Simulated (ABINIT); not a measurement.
## CaF2 (Fluorite): G0W0 in ABINIT against the wavefunction cutoff in GW

Wanted: the cheapest wavefunction cutoff in GW that holds the gap of CaF2 (Fluorite).

Main program and level: ABINIT 10.8.3; LDA and many-body steps on it, plane waves.

## 1. The starting structure

Symmetry: Fm-3m, No. 225, cubic system. Conventional cell: a = 5.462 Å, b = 5.462 Å, c = 5.462 Å, α = 90.00°, β = 90.00°, γ = 90.00°. Nearest to Ca lie 8 F at 2.37 Å. Nearest to F lie 4 Ca at 2.37 Å. Farther neighbours and most contacts between anions are not listed.

Structure file:

```cif
data_structure
_symmetry_space_group_name_H-M 'Fm-3m'
_symmetry_Int_Tables_number 225
_cell_length_a 5.4620
_cell_length_b 5.4620
_cell_length_c 5.4620
_cell_angle_alpha 90.000
_cell_angle_beta 90.000
_cell_angle_gamma 90.000
_cell_volume 162.95
loop_
_atom_site_label
_atom_site_type_symbol
_atom_site_symmetry_multiplicity
_atom_site_Wyckoff_symbol
_atom_site_fract_x
_atom_site_fract_y
_atom_site_fract_z
_atom_site_occupancy
Ca1 Ca 4 a 0.00000 0.00000 0.00000 1
F1 F 8 c 0.25000 0.75000 0.75000 1
```

The cell and positions come from the Crystallography Open Database and are kept as given unless a step says otherwise.

## 2. Screening, 4×4×4 mesh, 28 bands, screening to 106.1 eV

This step: ABINIT 10.8.3; RPA screening on LDA, plane waves, norm-conserving pseudopotentials.

The RPA dielectric matrix is built and inverted for each q.

run.abi reads:

```
acell 3*1.0 Angstrom
rprim 
  0.000000000000 2.731000000000 2.731000000000
  2.731000000000 0.000000000000 2.731000000000
  2.731000000000 2.731000000000 -0.000000000000
ntypat 2
znucl 20 9
natom 3
typat 1 2 2
xred 
  0.000000000000 0.000000000000 0.000000000000
  0.250000000000 0.250000000000 0.250000000000
  0.750000000000 0.750000000000 0.750000000000
pp_dirpath "pseudos"
pseudos "Ca.upf, F.upf"
ecut 36
ngkpt 4 4 4
nshiftk 1
shiftk 0 0 0
kptopt 1
chksymbreak 0
istwfk *1
occopt 1
irdwfk 1
optdriver 3
nband 28
ecuteps 3.9
inclvkb 2
awtr 1
symchi 1
ecutwfn 10.8
indata_prefix "in"
outdata_prefix "out"
tmpdata_prefix "tmp"
```

Launch:

```bash
$ OMP_NUM_THREADS=1 mpirun -n 4 abinit run.abi > log
```

The log of the run:

```text
.Version 10.8.3 of ABINIT. v10.8.2 released Aug 2026.

 Symmetries : space group Fm -3 m (#225); Bravais cF (face-center cubic)
[... echo of the input left out ...]
== DATASET  1 ==================================================================
-   mpi_nproc: 4, omp_nthreads: 1 (-1 if OMP is not activated)

--- !DatasetInfo
iteration_state: {dtset: 1, }
dimensions: {natom: 3, nkpt: 8, mband: 28, nsppol: 1, nspinor: 1, nspden: 1, mpw: 483, }
cutoff_energies: {ecut:  10.8, pawecutdg:  -1.0, }
electrons: {nelect:   2.40000000E+01, charge:   0.00000000E+00, occopt:   1.00000000E+00, tsmear:   1.00000000E-02, }

 SCREENING: Calculation of the susceptibility and dielectric matrices

 Based on a program developped by R.W. Godby, V. Olevano, G. Onida, and L. Reining.
 Incorporated in ABINIT by V. Olevano, G.-M. Rignanese, and M. Torrent.
.Using double precision arithmetic ; gwpc =  8

[... cell and pseudopotentials left out ...]
--------------------------------------------------------------------------------

 ==== K-mesh for the wavefunctions ====
 Number of points in the irreducible wedge :     8
[... list of points left out ...]
 Together with 48 symmetry operations and time-reversal symmetry
 yields    64 points in the full Brillouin Zone.

 ==== Q-mesh for the screening function ====
 Number of points in the irreducible wedge :     8
[... list of points left out ...]
 Together with 48 symmetry operations and time-reversal symmetry
 yields    64 points in the full Brillouin Zone.

 setmesh: FFT mesh size selected  =    18x   18x   18
          total number of points  =         5832

 vcoul_init : cutoff-mode = AUXILIARY_FUNCTION
 q-points for optical limit:   1
     1)      0.000010    0.000020    0.000030

- screening: taking advantage of time-reversal symmetry
- Maximum band index for partially occupied states nbvw = 12
- Remaining bands to be divided among processors   nbcw = 16
- Number of bands treated by each node ~4

 Number of electrons calculated from density =   23.6935; Expected =   24.0000
 average of density, n =  0.086186
 r_s =    1.4044
 omega_plasma =   28.3188 [eV]

 calculating chi0 at frequencies [eV] :
  1    0.000000E+00    0.000000E+00
  2    0.000000E+00    2.831877E+01

--------------------------------------------------------------------------------
  q-point number  1        q = ( 0.000000, 0.000000, 0.000000) [r.l.u.]
--------------------------------------------------------------------------------
[... chi0 elements left out ...]
 For q-point:  0.000010 0.000020 0.000030
  dielectric constant =   2.3160
  dielectric constant without local fields =   2.4768

  Average fulfillment of the sum rule on Im[epsilon] for q-point    1 :     21.08  [%]
[... wings left out ...]
  q-point number  2        q = ( 0.250000, 0.000000, 0.000000) [r.l.u.]
--------------------------------------------------------------------------------
[... chi0 elements left out ...]
  Average fulfillment of the sum rule on Im[epsilon] for q-point    2 :     39.81  [%]

 [... 6 further q-points ...]
```

Run time: 3.2 s. Hardware: 4 MPI ranks of Arm Neoverse V1, shared host; peak memory 0.28 GiB; 13 s of CPU time.

This step gave:

| Item | Value |
| --- | --- |
| ε∞ with local fields, on this mesh, along the program's q direction | 2.316 |
| the same without local fields | 2.477 |
| plasma frequency | 28.32 eV |
| plane waves in the screening matrix | 113 |

Local fields lower ε∞ by 6 %. On a Γ-centred mesh this coarse the value itself is usually too large, while a short band sum pulls it down.

## 3. 10.8 Ha

This step: G0W0 on LDA, plane waves, norm-conserving pseudopotentials.

Changes to run.abi since step 2:

```diff
@@ -24,8 +24,17 @@
 irdwfk 1
-optdriver 3
+optdriver 4
 nband 28
+gwcalctyp 0
+ecutsigx 10.8
+symsigma 1
+nkptgw 2
+kptgw 
+  0.5000000000 0.5000000000 0.0000000000
+  0.0000000000 0.0000000000 0.0000000000
+bdgw 
+  10 14
+  10 15
 ecuteps 3.9
-inclvkb 2
-awtr 1
-symchi 1
+irdscr 1
+ppmodel 1
 ecutwfn 10.8
```

The log of the run:

```text
.Version 10.8.3 of ABINIT. v10.8.2 released Aug 2026.

 Symmetries : space group Fm -3 m (#225); Bravais cF (face-center cubic)
[... echo of the input left out ...]
== DATASET  1 ==================================================================
-   mpi_nproc: 4, omp_nthreads: 1 (-1 if OMP is not activated)

--- !DatasetInfo
iteration_state: {dtset: 1, }
dimensions: {natom: 3, nkpt: 8, mband: 28, nsppol: 1, nspinor: 1, nspden: 1, mpw: 483, }
cutoff_energies: {ecut:  10.8, pawecutdg:  -1.0, }
electrons: {nelect:   2.40000000E+01, charge:   0.00000000E+00, occopt:   1.00000000E+00, tsmear:   1.00000000E-02, }

 SIGMA: Calculation of the GW corrections

 Based on a program developped by R.W. Godby, V. Olevano, G. Onida, and L. Reining.
 Incorporated in ABINIT by V. Olevano, G.-M. Rignanese, and M. Torrent.
.Using double precision arithmetic ; gwpc =  8

[... cell and pseudopotentials left out ...]
--------------------------------------------------------------------------------

 ==== K-mesh for the wavefunctions ====
 Number of points in the irreducible wedge :     8
[... list of points left out ...]
 Together with 48 symmetry operations and time-reversal symmetry
 yields    64 points in the full Brillouin Zone.

 ==== Q-mesh for screening function ====
 Number of points in the irreducible wedge :     8
[... list of points left out ...]
 Together with 48 symmetry operations and time-reversal symmetry
 yields    64 points in the full Brillouin Zone.

 vcoul_init : cutoff-mode = AUXILIARY_FUNCTION
 q-points for optical limit:   1
     1)      0.000010    0.000020    0.000030
 setmesh: FFT mesh size selected  =    24x   24x   24
          total number of points  =        13824

 Number of electrons calculated from density =   23.6935; Expected =   24.0000
 average of density, n =  0.086186
 r_s =    1.4044
 omega_plasma =   28.3188 [eV]

 === KS Band Gaps ===
  >>>> For spin  1
   Minimum direct gap =   7.2058 [eV], located at k-point      :   0.0000  0.0000  0.0000
   Fundamental gap    =   6.9483 [eV], Top of valence bands at :   0.5000  0.5000  0.0000
                                       Bottom of conduction at :   0.0000  0.0000  0.0000
 SIGMA fundamental parameters:
 PLASMON POLE MODEL  1
 number of plane-waves for SigmaX                  459
 number of plane-waves for SigmaC and W            113
 number of plane-waves for wavefunctions           459
 number of bands                                    28
 number of independent spin polarizations            1
 number of spinorial components                      1
 number of k-points in IBZ                           8
 number of q-points in IBZ                           8
 number of symmetry operations                      48
 number of k-points in BZ                           64
 number of q-points in BZ                           64
 number of frequencies for dSigma/dE                 9
 frequency step for dSigma/dE [eV]                0.25
 number of omega for Sigma on real axis              0
 max omega for Sigma on real axis  [eV]           0.00
 zcut for avoiding poles [eV]                     0.10

 EPSILON^-1 parameters (SCR file):
 dimension of the eps^-1 matrix on file            113
 dimension of the eps^-1 matrix used               113
 number of plane-waves for wavefunctions           459
 number of bands                                    28
 number of q-points in IBZ                           8
 number of frequencies                               2
 number of real frequencies                          1
 number of imag frequencies                          1

 matrix elements of self-energy operator (all in [eV])

 Perturbative Calculation

--- !SelfEnergy_ee
iteration_state: {dtset: 1, }
kpoint     : [   0.500,    0.500,    0.000, ]
spin       : 1
KS_gap     :    7.900
QP_gap     :   12.685
Delta_QP_KS:    4.785
data: !SigmaeeData |
     Band     E0 <VxcDFT>   SigX SigC(E0)      Z dSigC/dE  Sig(E)    E-E0       E
       10   0.379 -20.704 -27.048   4.665   0.830  -0.204 -22.099  -1.394  -1.015
       11   0.379 -20.704 -27.048   4.665   0.830  -0.204 -22.099  -1.394  -1.015
       12   0.748 -21.146 -27.513   4.715   0.831  -0.204 -22.518  -1.372  -0.624
       13   8.648 -12.929  -6.631  -2.416   0.879  -0.138  -9.516   3.413  12.061
       14  10.204 -15.521  -7.903  -2.622   0.876  -0.141 -11.144   4.377  14.582

--- !SelfEnergy_ee
iteration_state: {dtset: 1, }
kpoint     : [   0.000,    0.000,    0.000, ]
spin       : 1
KS_gap     :    7.206
QP_gap     :   10.791
Delta_QP_KS:    3.585
data: !SigmaeeData |
     Band     E0 <VxcDFT>   SigX SigC(E0)      Z dSigC/dE  Sig(E)    E-E0       E
       10   0.490 -21.070 -27.438   4.718   0.829  -0.207 -22.438  -1.367  -0.877
       11   0.490 -21.070 -27.438   4.718   0.829  -0.207 -22.438  -1.367  -0.877
       12   0.490 -21.070 -27.438   4.718   0.829  -0.207 -22.438  -1.367  -0.877
       13   7.696  -9.975  -4.918  -2.569   0.891  -0.122  -7.757   2.218   9.914
       14   9.815 -14.315  -6.744  -2.718   0.876  -0.142 -10.064   4.251  14.066
       15   9.815 -14.315  -6.744  -2.718   0.876  -0.142 -10.064   4.251  14.066

== END DATASET(S) ==============================================================
================================================================================

 -outvars: echo values of variables after computation  --------
           etotal      0.0000000000E+00
            nband          28
             nkpt           8
          spgroup         225
 [... the other variables as echoed above ...]

 Calculation completed.
```

Wall time 2.6 s (4 MPI ranks); peak memory 0.08 GiB; 10 s of CPU time.

This step gave:

```yaml
g0w0_gap_on_the_points_computed: 10.54 eV
starting_gap_on_the_mesh: 6.948 eV
k_of_the_valence_top: 0.5, 0.5, 0
k_of_the_conduction_bottom: 0, 0, 0
z_at_the_valence_top: 0.831
z_at_the_conduction_bottom: 0.891
least_direct_g0w0_gap_on_the_computed_points: 10.79 eV
```

## 4. Screening, 4×4×4 mesh, 28 bands, screening to 106.1 eV

This step: RPA screening on LDA, plane waves, norm-conserving pseudopotentials.

Changes to run.abi since step 3:

```diff
@@ -24,18 +24,9 @@
 irdwfk 1
-optdriver 4
+optdriver 3
 nband 28
-gwcalctyp 0
-ecutsigx 10.8
-symsigma 1
-nkptgw 2
-kptgw 
-  0.5000000000 0.5000000000 0.0000000000
-  0.0000000000 0.0000000000 0.0000000000
-bdgw 
-  10 14
-  10 15
 ecuteps 3.9
-irdscr 1
-ppmodel 1
-ecutwfn 10.8
+inclvkb 2
+awtr 1
+symchi 1
+ecutwfn 18
 indata_prefix "in"
```

The log of the run:

```text
.Version 10.8.3 of ABINIT. v10.8.2 released Aug 2026.

 Symmetries : space group Fm -3 m (#225); Bravais cF (face-center cubic)
[... echo of the input left out ...]
== DATASET  1 ==================================================================
-   mpi_nproc: 4, omp_nthreads: 1 (-1 if OMP is not activated)

--- !DatasetInfo
iteration_state: {dtset: 1, }
dimensions: {natom: 3, nkpt: 8, mband: 28, nsppol: 1, nspinor: 1, nspden: 1, mpw: 1008, }
cutoff_energies: {ecut:  18.0, pawecutdg:  -1.0, }
electrons: {nelect:   2.40000000E+01, charge:   0.00000000E+00, occopt:   1.00000000E+00, tsmear:   1.00000000E-02, }

 SCREENING: Calculation of the susceptibility and dielectric matrices

 Based on a program developped by R.W. Godby, V. Olevano, G. Onida, and L. Reining.
 Incorporated in ABINIT by V. Olevano, G.-M. Rignanese, and M. Torrent.
.Using double precision arithmetic ; gwpc =  8

[... cell and pseudopotentials left out ...]
--------------------------------------------------------------------------------

 ==== K-mesh for the wavefunctions ====
 Number of points in the irreducible wedge :     8
[... list of points left out ...]
 Together with 48 symmetry operations and time-reversal symmetry
 yields    64 points in the full Brillouin Zone.

 ==== Q-mesh for the screening function ====
 Number of points in the irreducible wedge :     8
[... list of points left out ...]
 Together with 48 symmetry operations and time-reversal symmetry
 yields    64 points in the full Brillouin Zone.

 setmesh: FFT mesh size selected  =    24x   24x   24
          total number of points  =        13824

 vcoul_init : cutoff-mode = AUXILIARY_FUNCTION
 q-points for optical limit:   1
     1)      0.000010    0.000020    0.000030

- screening: taking advantage of time-reversal symmetry
- Maximum band index for partially occupied states nbvw = 12
- Remaining bands to be divided among processors   nbcw = 16
- Number of bands treated by each node ~4

 Number of electrons calculated from density =   23.9626; Expected =   24.0000
 average of density, n =  0.087165
 r_s =    1.3991
 omega_plasma =   28.4791 [eV]

 calculating chi0 at frequencies [eV] :
  1    0.000000E+00    0.000000E+00
  2    0.000000E+00    2.847912E+01

--------------------------------------------------------------------------------
  q-point number  1        q = ( 0.000000, 0.000000, 0.000000) [r.l.u.]
--------------------------------------------------------------------------------
[... chi0 elements left out ...]
 For q-point:  0.000010 0.000020 0.000030
  dielectric constant =   2.2106
  dielectric constant without local fields =   2.3624

  Average fulfillment of the sum rule on Im[epsilon] for q-point    1 :     21.38  [%]
[... wings left out ...]
  q-point number  2        q = ( 0.250000, 0.000000, 0.000000) [r.l.u.]
--------------------------------------------------------------------------------
[... chi0 elements left out ...]
  Average fulfillment of the sum rule on Im[epsilon] for q-point    2 :     39.95  [%]

 [... 6 further q-points ...]
```

Run time: 4.3 s. Hardware: 4 MPI ranks; peak memory 0.38 GiB.

Numbers from this step:

| Property | Result |
| --- | --- |
| ε∞ with local fields, on this mesh, along the program's q direction | 2.211 |
| the same without local fields | 2.362 |
| plasma frequency | 28.48 eV |
| plane waves in the screening matrix | 113 |

## 5. 18 Ha

The self-energy is evaluated for the states that the input lists, and the levels follow from it, in one-shot runs by the linearised quasiparticle equation.

This step: G0W0 on LDA, plane waves, norm-conserving pseudopotentials.

Changes to run.abi since step 4:

```diff
@@ -24,8 +24,17 @@
 irdwfk 1
-optdriver 3
+optdriver 4
 nband 28
+gwcalctyp 0
+ecutsigx 18
+symsigma 1
+nkptgw 2
+kptgw 
+  0.5000000000 0.5000000000 0.0000000000
+  0.0000000000 0.0000000000 0.0000000000
+bdgw 
+  10 14
+  10 15
 ecuteps 3.9
-inclvkb 2
-awtr 1
-symchi 1
+irdscr 1
+ppmodel 1
 ecutwfn 18
```

The log of the run:

```text
.Version 10.8.3 of ABINIT. v10.8.2 released Aug 2026.

 Symmetries : space group Fm -3 m (#225); Bravais cF (face-center cubic)
[... echo of the input left out ...]
== DATASET  1 ==================================================================
-   mpi_nproc: 4, omp_nthreads: 1 (-1 if OMP is not activated)

--- !DatasetInfo
iteration_state: {dtset: 1, }
dimensions: {natom: 3, nkpt: 8, mband: 28, nsppol: 1, nspinor: 1, nspden: 1, mpw: 1008, }
cutoff_energies: {ecut:  18.0, pawecutdg:  -1.0, }
electrons: {nelect:   2.40000000E+01, charge:   0.00000000E+00, occopt:   1.00000000E+00, tsmear:   1.00000000E-02, }

 SIGMA: Calculation of the GW corrections

 Based on a program developped by R.W. Godby, V. Olevano, G. Onida, and L. Reining.
 Incorporated in ABINIT by V. Olevano, G.-M. Rignanese, and M. Torrent.
.Using double precision arithmetic ; gwpc =  8

[... cell and pseudopotentials left out ...]
--------------------------------------------------------------------------------

 ==== K-mesh for the wavefunctions ====
 Number of points in the irreducible wedge :     8
[... list of points left out ...]
 Together with 48 symmetry operations and time-reversal symmetry
 yields    64 points in the full Brillouin Zone.

 ==== Q-mesh for screening function ====
 Number of points in the irreducible wedge :     8
[... list of points left out ...]
 Together with 48 symmetry operations and time-reversal symmetry
 yields    64 points in the full Brillouin Zone.

 vcoul_init : cutoff-mode = AUXILIARY_FUNCTION
 q-points for optical limit:   1
     1)      0.000010    0.000020    0.000030
 setmesh: FFT mesh size selected  =    27x   27x   27
          total number of points  =        19683

 Number of electrons calculated from density =   23.9626; Expected =   24.0000
[...]
number of omega for Sigma on real axis              0
 max omega for Sigma on real axis  [eV]           0.00
 zcut for avoiding poles [eV]                     0.10

 EPSILON^-1 parameters (SCR file):
 dimension of the eps^-1 matrix on file            113
 dimension of the eps^-1 matrix used               113
 number of plane-waves for wavefunctions           965
 number of bands                                    28
 number of q-points in IBZ                           8
 number of frequencies                               2
 number of real frequencies                          1
 number of imag frequencies                          1

 matrix elements of self-energy operator (all in [eV])

 Perturbative Calculation

--- !SelfEnergy_ee
iteration_state: {dtset: 1, }
kpoint     : [   0.500,    0.500,    0.000, ]
spin       : 1
KS_gap     :    7.900
QP_gap     :   12.932
Delta_QP_KS:    5.032
data: !SigmaeeData |
     Band     E0 <VxcDFT>   SigX SigC(E0)      Z dSigC/dE  Sig(E)    E-E0       E
       10   0.379 -22.052 -29.431   5.237   0.805  -0.242 -23.776  -1.724  -1.345
       11   0.379 -22.052 -29.431   5.237   0.805  -0.242 -23.776  -1.724  -1.345
       12   0.748 -22.613 -30.045   5.304   0.806  -0.240 -24.328  -1.716  -0.968
[...]
--- !SelfEnergy_ee
iteration_state: {dtset: 1, }
kpoint     : [   0.000,    0.000,    0.000, ]
spin       : 1
KS_gap     :    7.206
QP_gap     :   11.097
Delta_QP_KS:    3.891
data: !SigmaeeData |
     Band     E0 <VxcDFT>   SigX SigC(E0)      Z dSigC/dE  Sig(E)    E-E0       E
[...]
14   9.815 -14.771  -7.101  -2.811   0.878  -0.140 -10.508   4.263  14.078
       15   9.815 -14.771  -7.101  -2.811   0.878  -0.140 -10.508   4.263  14.078

== END DATASET(S) ==============================================================
================================================================================

 -outvars: echo values of variables after computation  --------
           etotal      0.0000000000E+00
            nband          28
             nkpt           8
          spgroup         225
 [... the other variables as echoed above ...]

 Calculation completed.
```

The job ended after 2.8 s (4 MPI ranks; peak memory 0.09 GiB; 11 s of CPU time).

This step gave:

```yaml
g0w0_gap_on_the_points_computed: 10.79 eV
starting_gap_on_the_mesh: 6.948 eV
k_of_the_valence_top: 0.5, 0.5, 0
k_of_the_conduction_bottom: 0, 0, 0
z_at_the_valence_top: 0.806
z_at_the_conduction_bottom: 0.892
least_direct_g0w0_gap_on_the_computed_points: 11.10 eV
```

The gap on the mesh goes from 6.95 eV to 10.79 eV, a correction of +3.84 eV.

(Continued in part 2 of 2.)

[Paths, hosts, dates, memory and timing lines, banners, echoed tables and standing remarks are left out of the program output.]

[Logs are printed without paths, hosts, clocks, repeated set-up lines and the standing remarks that a program may print on its own settings, such as how far it seeks lower states.]

[Runs of the session that timed out or met a known fault of the program may be left out.]

[Hosts, paths, dates, database ids (printed as entryN), source tags and the programs' standing remarks are cut or masked in the printed files.]

[G0W0 gaps are taken among the corrected bands and points alone; a level outside them can change the order at an edge.]

[Where the unnamed code stands beside ABINIT at settings called matched, ABINIT's density can come from a denser mesh and the files from another edition; pairs whose starting gaps differed by over 0.03 eV were left out, so agreement reads better than it is.]
